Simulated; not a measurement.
# Preparing BiBrO (P4/nmm) as a host crystal, part 2 of 3

Aim: the runs on the perfect crystal BiBrO (P4/nmm) that a defect calculation needs first.

Plane-wave PAW DFT, r2SCAN; relaxation of the host's cell and atoms (the session's first sound run).

So far: Starting point; Host cell relaxation; Primitive cell on a dense mesh; Self-consistent run.

### Step 5. Defect free supercell relaxed from its symmetric sites

This cell, the one that will hold the defects, is built from the relaxed host. Its coarser k-points can move the atoms a little, so it is relaxed from the symmetric sites, as the reference for the test of stability.

This step: plane-wave PAW DFT, r2SCAN; relaxation of the defect-free supercell from its symmetric sites.

Contents of pristine.symmetric/input.yaml:

```yaml
crystal:
  lattice:
    - [7.8515816136, 7.8515816136, 0.0]
    - [-7.8515816136, 7.8515816136, 0.0]
    - [0.0, 0.0, 8.5405476418]
  atoms:
    - { symbol: Bi, position: [0.125, 0.125, 0.8540322495] }
    - { symbol: Bi, position: [0.375, 0.375, 0.8540322495] }
    - { symbol: Bi, position: [0.125, 0.375, 0.1459677505] }
    - { symbol: Bi, position: [0.375, 0.125, 0.1459677505] }
    - { symbol: Br, position: [0.125, 0.375, 0.6688430223] }
    - { symbol: Br, position: [0.375, 0.125, 0.6688430223] }
    - { symbol: Br, position: [0.125, 0.125, 0.3311569777] }
    - { symbol: Br, position: [0.375, 0.375, 0.3311569777] }
    - { symbol: O, position: [0.0, 0.0, 0.0] }
    - { symbol: O, position: [0.25, 0.25, 0.0] }
    - { symbol: O, position: [0.0, 0.25, 0.0] }
    - { symbol: O, position: [0.25, 0.0, 0.0] }
    - { symbol: Bi, position: [0.125, 0.625, 0.8540322495] }
    - { symbol: Bi, position: [0.375, 0.875, 0.8540322495] }
    - { symbol: Bi, position: [0.125, 0.875, 0.1459677505] }
    - { symbol: Bi, position: [0.375, 0.625, 0.1459677505] }
    - { symbol: Br, position: [0.125, 0.875, 0.6688430223] }
    - { symbol: Br, position: [0.375, 0.625, 0.6688430223] }
    - { symbol: Br, position: [0.125, 0.625, 0.3311569777] }
    - { symbol: Br, position: [0.375, 0.875, 0.3311569777] }
    - { symbol: O, position: [0.0, 0.5, 0.0] }
    - { symbol: O, position: [0.25, 0.75, 0.0] }
    - { symbol: O, position: [0.0, 0.75, 0.0] }
    - { symbol: O, position: [0.25, 0.5, 0.0] }
    - { symbol: Bi, position: [0.625, 0.125, 0.8540322495] }
    - { symbol: Bi, position: [0.875, 0.375, 0.8540322495] }
    - { symbol: Bi, position: [0.625, 0.375, 0.1459677505] }
    - { symbol: Bi, position: [0.875, 0.125, 0.1459677505] }
    - { symbol: Br, position: [0.625, 0.375, 0.6688430223] }
    - { symbol: Br, position: [0.875, 0.125, 0.6688430223] }
    - { symbol: Br, position: [0.625, 0.125, 0.3311569777] }
    - { symbol: Br, position: [0.875, 0.375, 0.3311569777] }
    - { symbol: O, position: [0.5, 0.0, 0.0] }
    - { symbol: O, position: [0.75, 0.25, 0.0] }
    - { symbol: O, position: [0.5, 0.25, 0.0] }
    - { symbol: O, position: [0.75, 0.0, 0.0] }
    - { symbol: Bi, position: [0.625, 0.625, 0.8540322495] }
    - { symbol: Bi, position: [0.875, 0.875, 0.8540322495] }
    - { symbol: Bi, position: [0.625, 0.875, 0.1459677505] }
    - { symbol: Bi, position: [0.875, 0.625, 0.1459677505] }
    - { symbol: Br, position: [0.625, 0.875, 0.6688430223] }
    - { symbol: Br, position: [0.875, 0.625, 0.6688430223] }
    - { symbol: Br, position: [0.625, 0.625, 0.3311569777] }
    - { symbol: Br, position: [0.875, 0.875, 0.3311569777] }
    - { symbol: O, position: [0.5, 0.5, 0.0] }
    - { symbol: O, position: [0.75, 0.75, 0.0] }
    - { symbol: O, position: [0.5, 0.75, 0.0] }
    - { symbol: O, position: [0.75, 0.5, 0.0] }
basis:
  ecutwfc: 500
  xc_grid: 2
hamiltonian:
  xc: r2scan
kpoints:
  mp_grid: { grid: [1, 1, 1] }
scf:
  occupations: { method: fermi_dirac, width: 0.01 }
  max_iter: 80
output:
  forces: true
relax:
  f_tol: 0.01
  max_steps: 60
  escape_saddle: false
checkpoint:
  write: "../pristine.symmetric.run"
  compress: false
  write_wavefunctions: false
  write_every: 100000
```

Command:

```sh
$ dft run input.yaml --threads 4 --pin off --max-ram 7536MiB --backend cpu --events-out ev --progress --plain --runs-dir out
```

Numbers of over 12 decimals in the logs are rounded to 6 here.

What it wrote:

```text
[...]
Crystal: 48 atoms, lattice volume = 1053.004 Å³
Basis set: ecut = 500 eV, 26743 PW (Γ), exchange–correlation on 162×162×128 points (8 copies of the dense FFT grid, shifted against one another)
Bands: 272, of which v1, the nominal top of the filled ones, is band 224 counted from 1 (223 counted from 0)
Symmetry: 128 space group operations
[...]
k-points: 1
[...]
SCF iter   1: F=—  HF=-252376.141158 eV  |F-HF|=—  |Δ(HF+E_count)|=         —  Δρ=7.84e-3  dr2=8.45e-1  dr2_τ=1.06e0  ethr=1.77e-3  ⟨swp⟩=8.0  Hψ=1163  notcnv=0
[...]
SCF iter   7: F=-252376.624995 eV  HF=-252376.624995 eV  |F-HF|=9.74e-8  |Δ(HF+E_count)|=   1.55e-6  Δρ=3.73e-6  dr2=1.65e-7  dr2_τ=8.09e-9  ethr=5.58e-10  ⟨swp⟩=5.0  Hψ=897  notcnv=0
SCF 1 converged in 7 iterations: F = -252376.624995 eV  dr2 = 1.65e-7
[...]
relax step   1: F+E_penalty+E_count = -252376.62499528 eV  Δ(F+E_penalty+E_count) = +0.000e0 eV  max|allowed force component| = 9.720e-2 eV/Å  Δτ_max = 0.0000 Å  (7 SCF iters, dr2 threshold 2.50e-6 eV, accepted)
[...]
relax step   2: F+E_penalty+E_count = -252376.62769046 eV  Δ(F+E_penalty+E_count) = -2.695e-3 eV  max|allowed force component| = 1.335e-1 eV/Å  Δτ_max = 0.0312 Å  (7 SCF iters, dr2 threshold 5.90e-7 eV, accepted)
relax step   3: F+E_penalty+E_count = -252376.63971429 eV  Δ(F+E_penalty+E_count) = -1.202e-2 eV  max|allowed force component| = 1.217e-3 eV/Å  Δτ_max = 0.0121 Å  (6 SCF iters, dr2 threshold 1.11e-6 eV, accepted)
[...]
SCF iter   3: F=-252376.639714 eV  HF=-252376.639714 eV  |F-HF|=7.08e-8  |Δ(HF+E_count)|=   1.36e-7  Δρ=3.02e-6  dr2=9.36e-8  dr2_τ=1.16e-8  ethr=2.23e-11  ⟨swp⟩=5.0  Hψ=840  notcnv=0
SCF 4 converged in 3 iterations: F = -252376.639714 eV  dr2 = 9.36e-8
relax step   4: F+E_penalty+E_count = -252376.63971431 eV  Δ(F+E_penalty+E_count) = -1.784e-8 eV  max|allowed force component| = 1.187e-3 eV/Å  Δτ_max = 0.0000 Å  (3 SCF iters, accepted)
[...]
SCF iter   2: F=-252376.639714 eV  HF=-252376.639714 eV  |F-HF|=1.15e-8  |Δ(HF+E_count)|=   9.95e-9  Δρ=1.32e-6  dr2=2.15e-8  dr2_τ=4.87e-9  ethr=2.02e-11  ⟨swp⟩=4.0  Hψ=721  notcnv=0
SCF 5 converged in 2 iterations: F = -252376.639714 eV  dr2 = 2.15e-8
SCF converged after 2 iterations
Free energy (F): -252376.639714 eV
[...]
Internal energy: -252376.639714 eV  (E = F + TS)
E sigma→0 (E₀):  -252376.639714 eV
Fermi energy:    7.695642 eV
[...]
--- Forces (eV/Å), atoms counted from 1 ---
  atom   1  Bi     0.00000000     0.00000000    -0.00017982
  atom   2  Bi     0.00000000     0.00000000    -0.00017982
  atom   3  Bi     0.00000000     0.00000000     0.00017982
  atom   4  Bi     0.00000000     0.00000000     0.00017982
  atom   5  Br     0.00000000     0.00000000     0.00117374
  atom   6  Br     0.00000000     0.00000000     0.00117374
  atom   7  Br    -0.00000000     0.00000000    -0.00117374
  atom   8  Br     0.00000000    -0.00000000    -0.00117374
  atom   9  O      0.00000000     0.00000000    -0.00000000
  atom  10  O      0.00000000     0.00000000     0.00000000
  atom  11  O      0.00000000     0.00000000     0.00000000
  atom  12  O      0.00000000    -0.00000000     0.00000000
  atom  13  Bi     0.00000000     0.00000000    -0.00017982
  atom  14  Bi     0.00000000     0.00000000    -0.00017982
  atom  15  Bi     0.00000000     0.00000000     0.00017982
  atom  16  Bi     0.00000000     0.00000000     0.00017982
  atom  17  Br     0.00000000     0.00000000     0.00117374
  atom  18  Br     0.00000000     0.00000000     0.00117374
  atom  19  Br    -0.00000000     0.00000000    -0.00117374
  atom  20  Br     0.00000000    -0.00000000    -0.00117374
  atom  21  O      0.00000000     0.00000000     0.00000000
  atom  22  O      0.00000000     0.00000000    -0.00000000
  atom  23  O      0.00000000    -0.00000000     0.00000000
  atom  24  O      0.00000000     0.00000000    -0.00000000
  atom  25  Bi     0.00000000     0.00000000    -0.00017982
  atom  26  Bi     0.00000000    -0.00000000    -0.00017982
  atom  27  Bi     0.00000000     0.00000000     0.00017982
  atom  28  Bi     0.00000000     0.00000000     0.00017982
  atom  29  Br     0.00000000    -0.00000000     0.00117374
  atom  30  Br     0.00000000    -0.00000000     0.00117374
  atom  31  Br    -0.00000000     0.00000000    -0.00117374
  atom  32  Br     0.00000000    -0.00000000    -0.00117374
  atom  33  O      0.00000000     0.00000000     0.00000000
  atom  34  O      0.00000000     0.00000000    -0.00000000
  atom  35  O      0.00000000     0.00000000     0.00000000
  atom  36  O      0.00000000    -0.00000000    -0.00000000
  atom  37  Bi     0.00000000     0.00000000    -0.00017982
  atom  38  Bi     0.00000000     0.00000000    -0.00017982
  atom  39  Bi     0.00000000     0.00000000     0.00017982
  atom  40  Bi     0.00000000     0.00000000     0.00017982
  atom  41  Br     0.00000000    -0.00000000     0.00117374
  atom  42  Br     0.00000000    -0.00000000     0.00117374
  atom  43  Br    -0.00000000     0.00000000    -0.00117374
  atom  44  Br     0.00000000    -0.00000000    -0.00117374
  atom  45  O      0.00000000     0.00000000    -0.00000000
  atom  46  O      0.00000000     0.00000000    -0.00000000
  atom  47  O      0.00000000     0.00000000     0.00000000
  atom  48  O      0.00000000     0.00000000    -0.00000000
  max |Σ_I F_I| component: 1.08e-18 eV/Å
--- Relaxed structure (4 steps of the walk, 4 accepted, 0 SCFs on fresh bases) ---
  F+E_penalty+E_count = -252376.63971431 eV   max|allowed force component| = 1.187e-3 eV/Å
  atoms:
    - { symbol: Bi, position: [0.125, 0.125, 0.854303] }
    - { symbol: Bi, position: [0.375, 0.375, 0.854303] }
    - { symbol: Bi, position: [0.125, 0.375, 0.145697] }
    - { symbol: Bi, position: [0.375, 0.125, 0.145697] }
    - { symbol: Br, position: [0.125, 0.375, 0.666612] }
    - { symbol: Br, position: [0.375, 0.125, 0.666612] }
    - { symbol: Br, position: [0.125, 0.125, 0.333388] }
    - { symbol: Br, position: [0.375, 0.375, 0.333388] }
    - { symbol: O, position: [0, 0, 0] }
    - { symbol: O, position: [0.25, 0.25, 0] }
    - { symbol: O, position: [0.0, 0.25, 0] }
    - { symbol: O, position: [0.25, 0.0, 0] }
    - { symbol: Bi, position: [0.125, 0.625, 0.854303] }
    - { symbol: Bi, position: [0.375000, 0.875000, 0.854303] }
    - { symbol: Bi, position: [0.125000, 0.875, 0.145697] }
    - { symbol: Bi, position: [0.375, 0.625, 0.145697] }
    - { symbol: Br, position: [0.125000, 0.875, 0.666612] }
    - { symbol: Br, position: [0.375, 0.625, 0.666612] }
    - { symbol: Br, position: [0.125, 0.625, 0.333388] }
    - { symbol: Br, position: [0.375000, 0.875000, 0.333388] }
    - { symbol: O, position: [0.0, 0.5, 0] }
    - { symbol: O, position: [0.25, 0.75, 0] }
    - { symbol: O, position: [0.0, 0.75, 0] }
    - { symbol: O, position: [0.25, 0.5, 0] }
    - { symbol: Bi, position: [0.625, 0.125, 0.854303] }
    - { symbol: Bi, position: [0.875000, 0.375000, 0.854303] }
    - { symbol: Bi, position: [0.625, 0.375, 0.145697] }
    - { symbol: Bi, position: [0.875, 0.125000, 0.145697] }
    - { symbol: Br, position: [0.625, 0.375, 0.666612] }
    - { symbol: Br, position: [0.875, 0.125000, 0.666612] }
    - { symbol: Br, position: [0.625, 0.125, 0.333388] }
    - { symbol: Br, position: [0.875000, 0.375000, 0.333388] }
    - { symbol: O, position: [0.5, 0.0, 0] }
    - { symbol: O, position: [0.75, 0.25, 0] }
    - { symbol: O, position: [0.5, 0.25, 0] }
    - { symbol: O, position: [0.75, 0.0, 0] }
    - { symbol: Bi, position: [0.625000, 0.625000, 0.854303] }
    - { symbol: Bi, position: [0.875000, 0.875000, 0.854303] }
    - { symbol: Bi, position: [0.625, 0.875, 0.145697] }
    - { symbol: Bi, position: [0.875, 0.625, 0.145697] }
    - { symbol: Br, position: [0.625, 0.875, 0.666612] }
    - { symbol: Br, position: [0.875, 0.625, 0.666612] }
    - { symbol: Br, position: [0.625000, 0.625000, 0.333388] }
    - { symbol: Br, position: [0.875000, 0.875000, 0.333388] }
    - { symbol: O, position: [0.5, 0.5, 0] }
    - { symbol: O, position: [0.75, 0.75, 0] }
    - { symbol: O, position: [0.500000, 0.750000, 0] }
    - { symbol: O, position: [0.750000, 0.500000, 0] }
```

Run time: 14 s. Hardware: 4 threads of Intel Xeon 6975P-C (Granite Rapids), shared host; peak memory 1.6 GiB; 52 s of CPU time.

Relaxation path:

| step | energy less that of the first step (eV) | largest force component (eV/Å) |
| --- | --- | --- |
| 1 | 0.0000 | 0.0972 |
| 2 | -0.0027 | 0.1335 |
| 3 | -0.0147 | 0.0012 |
| 4 | -0.0147 | 0.0012 |

Forces are held to the 128 operations that the run works with; a distortion that breaks them can't arise in this run.

The atoms that moved most (Å):

| atom | dx | dy | dz | length |
| --- | --- | --- | --- | --- |
| Br7 | 0.000 | 0.000 | 0.019 | 0.019 |
| Br8 | 0.000 | 0.000 | 0.019 | 0.019 |
| Br19 | 0.000 | 0.000 | 0.019 | 0.019 |
| Br20 | 0.000 | 0.000 | 0.019 | 0.019 |
| Br31 | 0.000 | 0.000 | 0.019 | 0.019 |
| Br32 | 0.000 | 0.000 | 0.019 | 0.019 |
| Br44 | 0.000 | 0.000 | 0.019 | 0.019 |
| Br43 | 0.000 | 0.000 | 0.019 | 0.019 |

The relaxation ends 0.3 meV an atom lower, with a largest force component of 0.0012 eV/Å.

[end of part 2 of 3]

[Logs are printed without paths, hosts, clocks, repeated set-up lines and the standing remarks that a program may print on its own settings, such as how far it seeks lower states.]

[Hosts, paths, dates, database ids (printed as entryN), source tags and the programs' standing remarks are cut or masked in the printed files.]

[Runs of the host that timed out are not shown.]

[For some hosts the program warned that the k-mesh of the response run may be too coarse for force constants and the static dielectric constant; such warnings are not always shown.]

[The program warned that the k-mesh of a response run behind this text may be too coarse: force constants, and the static dielectric constant and all else formed from them, are not shown converged.]
